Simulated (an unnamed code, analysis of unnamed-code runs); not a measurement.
Entries from a set of simulations; values are calculated unless marked as measured.

**Core levels around Na_i in Na2MoO4 (Fd-3m)**

The cell holds 57 atoms: 17 Na, 8 Mo and 32 O. Its edges and angles: a = 9.086 Å, b = 9.086 Å, c = 9.086 Å, α = 90.0°, β = 90.0°, γ = 90.0°. It derives from Na2MoO4 (space group Fd-3m). Nearest the centre at fractional (0.397, 0.625, 0.353): Na57 at 1.77 Å, O26 at 1.88 Å, O36 at 1.99 Å, Mo20 at 2.06 Å, O49 at 2.25 Å, O30 at 2.40 Å, O54 at 2.44 Å, Mo22 at 2.50 Å.

* method: plane-wave PAW DFT, PBEsol; single point of a charged defect supercell with a full core hole on one atom (and 1 further level or step)
* program: the unnamed code and analysis of the unnamed code runs 0.2.0
* settings of one run: cutoff 420 eV, 1×1×1 k-mesh, smearing width 0.01 eV, host energy dense -1442.42 eV/atom, host miss at planned k 0.00255631 eV/atom, planned k 1x1x1 Gamma-centred, hole atom 48, distance 2.246 Å, cell from the host's, relaxed in a run of its own
* cost: 8 runs, 2.7 min in all on 4 threads of Arm Neoverse V2, shared host (the runs of this entry)
* notes: The run is spin-polarised, with a total moment of 0.00 μB a cell (absolute 1.17). One k-point samples the zone, so gaps and level spacings can miss the band edges. The program’s warnings: stability check not made. What this leaves open: sampling at the zone centre alone can move energies of charged and open-shell states by tenths of an eV or more in cells of this size; PBEsol makes the gap too small and tends to spread out bound carriers.
* shift of O 1s on O26, 1.9 Å from the centre: -1.80 eV
* shift of Na 1s on Na57, 1.8 Å from the centre: -0.61 eV
* shift of O 1s on O36, 2.0 Å from the centre: +0.18 eV
* shift of Mo 3d on Mo20, 2.1 Å from the centre: -0.01 eV

The largest shift is -1.80 eV, on O26: a lower binding energy, as for an atom that has gained charge or whose hole is screened by the defect's electrons. Total-energy differences hold the final-state screening. The far atom is only some ångströms off, so it stands for the bulk roughly; holes see their images.

[Hosts, paths, dates, database ids (printed as entryN), source tags and the programs' standing remarks are cut or masked in the printed files.]
